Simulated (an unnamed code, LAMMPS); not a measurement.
## Ionic liquid ethylpyridinium BF4- at 350 K (161 atoms): a reference run and its variants

Density of this cell: 1.25 g/cm³. The cell holds 161 atoms: 49 C, 7 N, 70 H, 7 B and 28 F. Cell: a = 12.194 Å, b = 12.194 Å, c = 12.194 Å, α = 90.0°, β = 90.0°, γ = 90.0°. 7 ethylpyridinium, 7 BF4- placed at random, at 1.25 g/cm³; overlaps pushed apart, then 10 ps at 700 K with stiff harmonic cages for PF6 and BF4 with UFF radii; MMFF94 bonds, angles, torsions, charges and radii (Halgren, J. Comput. Chem. 17, 490 (1996)) in harmonic and 12-6 forms; charges of ions scaled by 0.8. Snapshot after 30 ps at 350 K and fixed volume.

Geometry: as built.

Reference run: Kohn-Sham DFT, PBE+D4, PAW (set soft_2), plane waves (unnamed code), cutoff 420 eV, Γ point, fixed occupations.

```
r.m.s. force component                           : 1.056 eV/Å
pressure                                         : 1.148 GPa
gap (highest filled to lowest empty level) : 3.039 eV
SCF cycles                                       : 10
time                                             : 35 s on 4 threads of Arm Neoverse V2, shared host
```

Q: Estimate how much each variant changes the results, and its time and memory.
- accuracy high
- cutoff 300 eV
- functional LDA (no dispersion)
- functional BLYP+D4

Differences are against the plane-wave reference (Kohn-Sham DFT, PBE+D4, PAW (set soft_2), plane waves), whose r.m.s. force component is 1.06 eV/Å. Energies are set beside the reference only for runs with its functional, potentials and electron count. The program adds a Pulay correction for the finite basis to its stress, so pressure follows the cutoff otherwise than in a code without one. Times are for 4 threads of Arm Neoverse V2, shared host. The reference's time includes ELF and grids, which some other runs skip.

```
                           run  Δ force, r.m.s. (meV/Å)  share of r.m.s. force (%)  Δ energy (meV/atom)  Δ pressure (GPa)  Δ gap (eV)  cycles  time  host memory (GiB)
                     reference                        -                          -                    -                 -           -      10  35 s                2.5
                 accuracy high                    0.014                     0.0013                    0                 0           0      12  38 s                2.5
                 cutoff 300 eV                     76.0                        7.2                  182             0.903      0.0212      10  23 s                1.6
functional LDA (no dispersion)                      287                       27.1                    -             -2.36      0.0235      11  30 s                2.3
            functional BLYP+D4                      117                       11.1                    -             0.027      0.0112      10  33 s                2.5
```

Among the changes of functional, dispersion, potentials or spin set against this reference, functional LDA (no dispersion) moves the forces most, by 287 meV/Å r.m.s. (27 %). Among numerical settings the force difference runs from 0.014 meV/Å (accuracy high) to 76 meV/Å (cutoff 300 eV). 

[Logs are printed without paths, hosts, clocks, repeated set-up lines and the standing remarks that a program may print on its own settings, such as how far it seeks lower states.]

[Hosts, paths, dates, database ids (printed as entryN), source tags and the programs' standing remarks are cut or masked in the printed files.]

[The MMFF94 radii named for the starting cell were scaled by 0.96; in molecules described by MMFF94, hydrogen bound to N, O or S took a small fixed 12-6 site in their place.]
